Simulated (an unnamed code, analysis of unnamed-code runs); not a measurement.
# The vacancy V_Cl (F centre) in NaCl (Fm-3m) at charge 0

Wanted: the geometry of V_Cl (F centre) at charge 0 in NaCl (Fm-3m), and the states that it brings. We take a cell of 128 host atoms with 1 Cl taken out.

Main program and level: unnamed code; plane-wave PAW DFT, PBEsol; relaxation and single points of a defect supercell.

## Step 1: Set-up

The cell holds 127 atoms: 64 Na and 63 Cl. Its edges and angles: a = 15.839 Å, b = 15.839 Å, c = 15.839 Å, α = 60.0°, β = 60.0°, γ = 60.0°. It derives from NaCl (space group Fm-3m). Nearest the centre at fractional (0.375, 0.625, 0.375): Na60 at 2.80 Å, Na58 at 2.80 Å, Na52 at 2.80 Å, Na84 at 2.80 Å, Na90 at 2.80 Å, Na82 at 2.80 Å, Cl50 at 3.96 Å, Cl28 at 3.96 Å.

The host's dielectric constants go in as inputs: 2.57 for the electrons alone, 6.01 with the ions, from a response run on this crystal (DFPT, PBEsol) at that run's own cell.

The cell's shortest repeat is 15.8 Å.

The total moment is held at 1 μB.

## Step 2: Geometry, PBEsol

Each atom starts 0.05 Å or so off its site in a random direction: a symmetric start keeps its symmetry, and would miss off-centre moves and Jahn–Teller distortions. Forces are taken at the zone centre alone. The electron count is odd, so at least one spin is unpaired; this run locks the moment at 1 μB.

File q0_M1.relax_smeared/input.yaml:

```yaml
crystal:
  lattice:
    - [0.0, 2.8, 2.8]
    - [2.8, 0.0, 2.8]
    - [2.8, 2.8, 0.0]
  atoms:
    - { symbol: Na, position: [0.0, 0.0, 0.0] }
    - { symbol: Cl, position: [0.5, 0.5, 0.5] }
  supercell: [4, 4, 4]
  defects: [{ vacancy: 51 }]
basis:
  ecutwfc: 420
  xc_grid: 2
hamiltonian:
  xc: pbesol
kpoints:
  mp_grid: { grid: [1, 1, 1] }
magnetization:
  spin_polarized: true
  initial_magnetization: 1
  spin_locking: { lock_magnetization: hard }
scf:
  occupations: { method: fermi_dirac, width: 0.01 }
  max_iter: 100
output:
  forces: true
  charged_corrections: { epsilon: 2.57, static_epsilon: 6.01 }
relax:
  f_tol: 0.01
  max_steps: 80
  random_displacement: { amplitude: 0.05, seed: 7 }
checkpoint:
  write: "../q0_M1.relax_smeared.run"
  compress: false
  write_wavefunctions: true
  write_every: 100000
```

Run with:

```sh
dft run input.yaml --threads 4 --pin off --max-ram 18841MiB --backend cpu --events-out ev --progress --plain --runs-dir out
```

Numbers of over 12 decimals in the logs are rounded to 6 here.

The log of the run:

```text
[... repeated set-up lines and file paths are left out, and long positions are rounded to six places ...]
Engine: dft, aarch64-unknown-linux-gnu
Pseudopotentials: kind: paw
Pseudopotential: Na, paw, valence charge 9, recommended cutoff 420 eV (normal), Na.paw
Pseudopotential: Cl, paw, valence charge 7, recommended cutoff 420 eV (normal), Cl.paw
Functional definition: PBEsol
  exchange = pbesol_x
  correlation = pbesol_c
Crystal: 127 atoms, lattice volume = 2809.856 Å³
Basis set: ecut = 420 eV, 55009 PW (Γ), exchange–correlation on 216×216×216 points (8 copies of the dense FFT grid, shifted against one another)
Bands: 636, of which v1, the nominal top of the filled ones, is band 509 counted from 1 (508 counted from 0)
Symmetry: 1 space group operations
k-points: 1
Non-local potential: Na, projectors of the file, l = 0: 3, l = 1: 2, l = 2: 1
Non-local potential: Cl, projectors of the file, l = 0: 2, l = 1: 2, l = 2: 2
PAW form: soft (Blöchl's): semilocal exchange-correlation on the pseudo side does not see the compensation charge
PAW frozen core: Na, regenerated for the run's functional, and the local potential with it (the file was generated under x = pbe(κ = 0.804, μ = 0.219515), c = pbe(β = 0.066725))
PAW frozen core: Cl, regenerated for the run's functional, and the local potential with it (the file was generated under x = pbe(κ = 0.804, μ = 0.219515), c = pbe(β = 0.066725))
PAW one-centre angular grid: Na, 110 points (default); XC on 64 Gauss nodes
PAW one-centre angular grid: Cl, 110 points (default); XC on 64 Gauss nodes
Initial density: superposition of atomic densities (chi_scale 0.1, normalization cell, long waves kept (reshape's long-wave potential 0.30 eV rms))
Starting moments: Σ|m| = 1 μB on 127 of 127 sites
Initial wavefunctions: pseudopotential atomic-orbital guess
Functional: x = pbesol(κ = 0.804, μ = 0.123457), c = pbesol(β = 0.046)
SCF iter   1: F=—  HF=-161575.128459 eV  |F-HF|=—  |Δ(HF+E_count)|=         —  Δρ=3.52e-2 (↑3.44e-2 ↓3.52e-2)  dr2=1.26e2  dr2_m=3.42e-2  M=1.000 μB ∫|m|=1.024 μB  β_m=0.30  ethr=3.10e-3  ⟨swp⟩=6.0  Hψ=4550  notcnv=0  defer=114
preconditioner: auto → Resta (q_TF=auto, 2.303 Å⁻¹)  ε∞=3.0  [insulator: Δε(μ)=1.904 eV  Ē_g=11.248 eV  σ=0.010 eV  W_gap=1.00  n_scr=560 (ndim 8)  ℏωp=15.7 eV  f_vac=0.001  D(μ)=0.00/eV (n_scr^D=0)  ε∞_Penn≈3.0]
spin=Collinear: Resta preconditioning applied to the charge; magnetization (m = ρ↑ − ρ↓) channel mixes plain (no charge-response kernel on spin).
SCF iter   2: F=—  HF=-161536.536847 eV  |F-HF|=—  |Δ(HF+E_count)|=    3.86e1  Δρ=2.08e-2 (↑2.02e-2 ↓2.08e-2)  dr2=4.93e1  dr2_m=1.84e-2  M=1.000 μB ∫|m|=1.019 μB  β_m=0.52  ethr=3.10e-3  ⟨swp⟩=2.0  Hψ=2362  notcnv=0  defer=246
SCF iter   3: F=—  HF=-161513.772597 eV  |F-HF|=—  |Δ(HF+E_count)|=    2.28e1  Δρ=4.19e-3 (↑4.13e-3 ↓4.19e-3)  dr2=2.70e0  dr2_m=7.97e-4  M=1.000 μB ∫|m|=1.056 μB  β_m=0.76  ethr=3.10e-3  ⟨swp⟩=3.0  Hψ=2952  notcnv=0  defer=242
SCF iter   4: F=—  HF=-161512.666402 eV  |F-HF|=—  |Δ(HF+E_count)|=    1.11e0  Δρ=6.51e-4 (↑6.11e-4 ↓6.51e-4)  dr2=6.79e-2  dr2_m=8.89e-5  M=1.000 μB ∫|m|=1.025 μB  β_m=0.84  ethr=2.66e-4  ⟨swp⟩=4.0  Hψ=1980  notcnv=0  defer=238
SCF iter   5: F=—  HF=-161512.688109 eV  |F-HF|=—  |Δ(HF+E_count)|=   2.17e-2  Δρ=3.39e-4 (↑3.37e-4 ↓3.39e-4)  dr2=7.82e-3  dr2_m=7.42e-6  M=1.000 μB ∫|m|=1.019 μB  β_m=0.85  ethr=6.68e-6  ⟨swp⟩=3.5  Hψ=2081  notcnv=0  defer=238
SCF iter   6: F=—  HF=-161512.692809 eV  |F-HF|=—  |Δ(HF+E_count)|=   4.70e-3  Δρ=6.46e-5 (↑6.28e-5 ↓6.46e-5)  dr2=6.58e-4  dr2_m=1.99e-7  M=1.000 μB ∫|m|=1.020 μB  β_m=0.92  ethr=7.69e-7  ⟨swp⟩=2.5  Hψ=2068  notcnv=0  defer=238
SCF iter   7: F=—  HF=-161512.693917 eV  |F-HF|=—  |Δ(HF+E_count)|=   1.11e-3  Δρ=1.32e-5 (↑1.30e-5 ↓1.32e-5)  dr2=1.42e-5  dr2_m=3.19e-8  M=1.000 μB ∫|m|=1.020 μB  β_m=0.96  ethr=6.47e-8  ⟨swp⟩=2.0  Hψ=1779  notcnv=0  defer=238
SCF iter   8: F=-161512.693952 eV  HF=-161512.693953 eV  |F-HF|=7.34e-7  |Δ(HF+E_count)|=   3.60e-5  Δρ=2.10e-6 (↑2.01e-6 ↓2.10e-6)  dr2=4.30e-7  dr2_m=1.27e-9  M=1.000 μB ∫|m|=1.020 μB  ethr=2.46e-10  ⟨swp⟩=3.5  Hψ=3315  notcnv=0
SCF 1 converged in 8 iterations: F = -161512.693952 eV  dr2 = 4.30e-7
  greatest PAW one-centre occupation: 0.999 electrons in one spin orbital (limit 2), on the Na atom at site 2 (counted from 0), in its partial waves of l = 0
relax step   1: F+E_penalty+E_count = -161512.69395181 eV  Δ(F+E_penalty+E_count) = +0.000e0 eV  max|allowed force component| = 1.949e-1 eV/Å  Δτ_max = 0.0000 Å  (8 SCF iters, dr2 threshold 2.50e-6 eV, accepted)
[... the SCF cycles and remarks between the steps are left out from here to the last step ...]
relax step   2: F+E_penalty+E_count = -161513.03129022 eV  Δ(F+E_penalty+E_count) = -3.373e-1 eV  max|allowed force component| = 8.941e-2 eV/Å  Δτ_max = 0.0721 Å  (6 SCF iters, dr2 threshold 2.37e-6 eV, accepted)
relax step   3: F+E_penalty+E_count = -161513.09296380 eV  Δ(F+E_penalty+E_count) = -6.167e-2 eV  max|allowed force component| = 4.300e-3 eV/Å  Δτ_max = 0.0431 Å  (6 SCF iters, dr2 threshold 5.00e-7 eV, accepted)
iter 1 solved again at ethr=2.00e-11 eV; its pass at ethr=3.10e-3 eV (dr2=2.03e-7 eV) is discarded
SCF iter   1: F=—  HF=-161513.092964 eV  |F-HF|=—  |Δ(HF+E_count)|=         —  Δρ=1.37e-6 (↑1.37e-6 ↓1.35e-6)  dr2=2.03e-7  dr2_m=4.53e-10  M=1.000 μB ∫|m|=1.022 μB  β_m=0.30  ethr=2.00e-11  ⟨swp⟩=1.0  Hψ=3532  notcnv=0  defer=238
SCF iter   2: F=—  HF=-161513.092964 eV  |F-HF|=—  |Δ(HF+E_count)|=   2.98e-8  Δρ=9.75e-7 (↑9.75e-7 ↓9.63e-7)  dr2=1.18e-7  dr2_m=2.55e-10  M=1.000 μB ∫|m|=1.022 μB  β_m=0.65  ethr=2.00e-11  ⟨swp⟩=2.0  Hψ=1110  notcnv=0  defer=238
SCF iter   3: F=-161513.092964 eV  HF=-161513.092964 eV  |F-HF|=6.29e-9  |Δ(HF+E_count)|=   8.73e-8  Δρ=2.02e-7 (↑2.02e-7 ↓2.01e-7)  dr2=8.47e-9  dr2_m=8.72e-12  M=1.000 μB ∫|m|=1.022 μB  ethr=9.83e-12  ⟨swp⟩=3.0  Hψ=3254  notcnv=0
SCF 4 converged in 3 iterations: F = -161513.092964 eV  dr2 = 8.47e-9
relax step   4: F+E_penalty+E_count = -161513.09296386 eV  Δ(F+E_penalty+E_count) = -6.106e-8 eV  max|allowed force component| = 4.311e-3 eV/Å  Δτ_max = 0.0000 Å  (3 SCF iters, accepted)
NSCF: frozen V_eff on 1 k-points
the band table was solved once a step of the walk had ended and its energy, with any forces and stress, was formed, with the checks that follow a solve (4913 applications of the Hamiltonian). They found nothing against the state; [...]
SCF converged after 3 iterations
Magnetization: 1.0000 μB (509.0000 up, 508.0000 down)
Absolute magnetization: 1.0231 μB (∫|ρ↑−ρ↓|, with the PAW one-centre terms)
Spin contamination: 0.0007 ħ² per cell (⟨S²⟩ above its minimum at these occupations)
Per-site moments (μB) at R_I (Å): [(0.000162304, 1.153835), (0.000137296, 1.154029), (0.000649993, 1.154009), [... 124 left out ...]
Free energy (F): -161513.092964 eV
Harris-Foulkes:  -161513.092964 eV  (|F-HF|=6.29e-9)
Internal energy: -161513.092964 eV  (E = F + TS)
E sigma→0 (E₀):  -161513.092964 eV
Fermi energy:    5.562274 (↑ 5.778170, ↓ 3.532942) eV
--- Per-component energies (eV) ---
  E_band       = -14848.274113
  E_kinetic    = 17927.473932
  E_local      = -97606.310148  (includes V_loc(G=0)·N_el)
  E_nonlocal   = 9239.889969
  E_hartree    = 34398.063434
  E_xc         = -9173.487302
  E_vxc        = -10876.748138  (∫ρ·V_xc dr)
  E_paw        = -56658.678301  (= ΣΔE_a)
  E_vpaw       = -2328.712150  (= ΣTr[D̂ρ^β])
  E_aug_tail   = 0.005048  (compensation charges beyond the density's cutoff)
  E_ewald      = -59648.491221
  E_core_change = 8.441624  (= ΣΔE_core)
  E_smearing   = -0.000000  (= −TS)
  E_closure    = 0.000000  (closes the sum)
  Σ components = -161513.092964   (vs F -161513.092964, Δ=0.00e0)
--- Forces (eV/Å), atoms counted from 1 ---
  atom   1  Na    -0.00033439     0.00158293    -0.00012993
  atom   2  Cl     0.00141040    -0.00095884     0.00124142
  [... 17 atoms left out ...]
  atom  20  Cl     0.00089778    -0.00102048    -0.00010808
  [... 1 atom left out ...]
  atom  22  Cl    -0.00136623    -0.00102140    -0.00116965
  [... 5 atoms left out ...]
  atom  28  Cl     0.00024637    -0.00057688     0.00154382
  [... 15 atoms left out ...]
  atom  44  Cl     0.00038849     0.00001741    -0.00096342
  [... 7 atoms left out ...]
  atom  52  Na    -0.00263340     0.00103318     0.00342791
  [... 5 atoms left out ...]
  atom  58  Na     0.00007065     0.00159708    -0.00128040
  [... 1 atom left out ...]
  atom  60  Na    -0.00007010    -0.00083994    -0.00121868
  [... 21 atoms left out ...]
  atom  82  Na     0.00222694     0.00052073    -0.00003260
  [... 1 atom left out ...]
  atom  84  Na    -0.00103992    -0.00114758     0.00047367
  [... 5 atoms left out ...]
  atom  90  Na    -0.00043234    -0.00005424    -0.00371258
  [... 37 atoms left out ...]
  max |Σ_I F_I| component: 5.96e-5 eV/Å
--- Band table (eV) ---
  k-point 0 ↑: bands = ["-47.4749", "-47.4744", "-47.4742", "-47.4739", [... 628 left out ...] "10.9087", "10.9966", "11.0228", "11.0275"]
  k-point 0 ↓: bands = ["-47.4668", "-47.4663", "-47.4661", "-47.4658", [... 628 left out ...] "10.9704", "11.0160", "11.0331", "11.0335"]
--- Relaxed structure (4 steps of the walk, 4 accepted, 0 SCFs on fresh bases) ---
  F+E_penalty+E_count = -161513.09296386 eV   max|allowed force component| = 4.311e-3 eV/Å
  atoms:
    - { symbol: Na, position: [-0.000168, 0.000258, -0.000132] }
    - { symbol: Cl, position: [0.124983, 0.125003, 0.125016] }
    [... 17 atoms left out ...]
    - { symbol: Cl, position: [0.125209, 0.625094, 0.374995] }
    [... 1 atom left out ...]
    - { symbol: Cl, position: [0.125143, 0.625178, 0.624842] }
    [... 5 atoms left out ...]
    - { symbol: Cl, position: [0.125207, 0.874781, 0.374993] }
    [... 15 atoms left out ...]
    - { symbol: Cl, position: [0.374898, 0.375362, 0.375076] }
    [... 7 atoms left out ...]
    - { symbol: Na, position: [0.249044, 0.499489, 0.500845] }
    [... 5 atoms left out ...]
    - { symbol: Na, position: [0.249353, 0.750810, 0.249220] }
    [... 1 atom left out ...]
    - { symbol: Na, position: [0.249404, 0.750723, 0.500606] }
    [... 21 atoms left out ...]
    - { symbol: Na, position: [0.500615, 0.499348, 0.249354] }
    [... 1 atom left out ...]
    - { symbol: Na, position: [0.500568, 0.499383, 0.500757] }
    [... 5 atoms left out ...]
    - { symbol: Na, position: [0.500757, 0.750912, 0.249204] }
    [... 37 atoms left out ...]
```

It took 6 min on 4 threads of Arm Neoverse V1, shared host; peak memory 8.9 GiB.

The steps of the relaxation:

| step | energy less that of the first step (eV) | largest force component (eV/Å) |
| --- | --- | --- |
| 1 | 0.0000 | 0.1949 |
| 2 | -0.3373 | 0.0894 |
| 3 | -0.3990 | 0.0043 |
| 4 | -0.3990 | 0.0043 |

The atoms that moved most (Å, from the sites as typed, ahead of the random displacement):

```csv
atom,dx,dy,dz,length
Na90,0.000,0.000,0.018,0.018
Na52,0.003,-0.001,-0.017,0.017
Na82,-0.016,0.000,-0.001,0.016
Na58,-0.001,-0.016,0.001,0.016
Na84,0.000,0.015,-0.001,0.015
Na60,0.014,0.000,0.001,0.014
Cl89,0.001,0.001,0.006,0.006
Cl81,0.004,0.000,-0.005,0.006
```

The largest force component ends at 0.0043 eV/Å, within the tolerance of 0.01 eV/Å. The energy fell by 0.40 eV, counted from the randomly displaced start.

The atoms nearest to the centre after the run:

| atom | distance (Å) |
| --- | --- |
| Na82 | 2.815 |
| Na84 | 2.815 |
| Na60 | 2.815 |
| Na58 | 2.816 |
| Na52 | 2.816 |
| Na90 | 2.819 |
| Cl81 | 3.953 |
| Cl44 | 3.954 |
| Cl83 | 3.954 |
| Cl46 | 3.955 |
| Cl75 | 3.956 |
| Cl50 | 3.956 |
| Cl20 | 3.956 |
| Cl53 | 3.956 |
| Cl28 | 3.956 |
| Cl57 | 3.957 |

[end of part 1 of 2]

[Logs are printed without paths, hosts, clocks, repeated set-up lines and the standing remarks that a program may print on its own settings, such as how far it seeks lower states.]

[Hosts, paths, dates, database ids (printed as entryN), source tags and the programs' standing remarks are cut or masked in the printed files.]

[A defect's name tells the site on which it was built; relaxed atoms can leave that site.]

[For some hosts the program warned that the k-mesh of the response run may be too coarse for force constants and the static dielectric constant; such warnings are not shown here.]
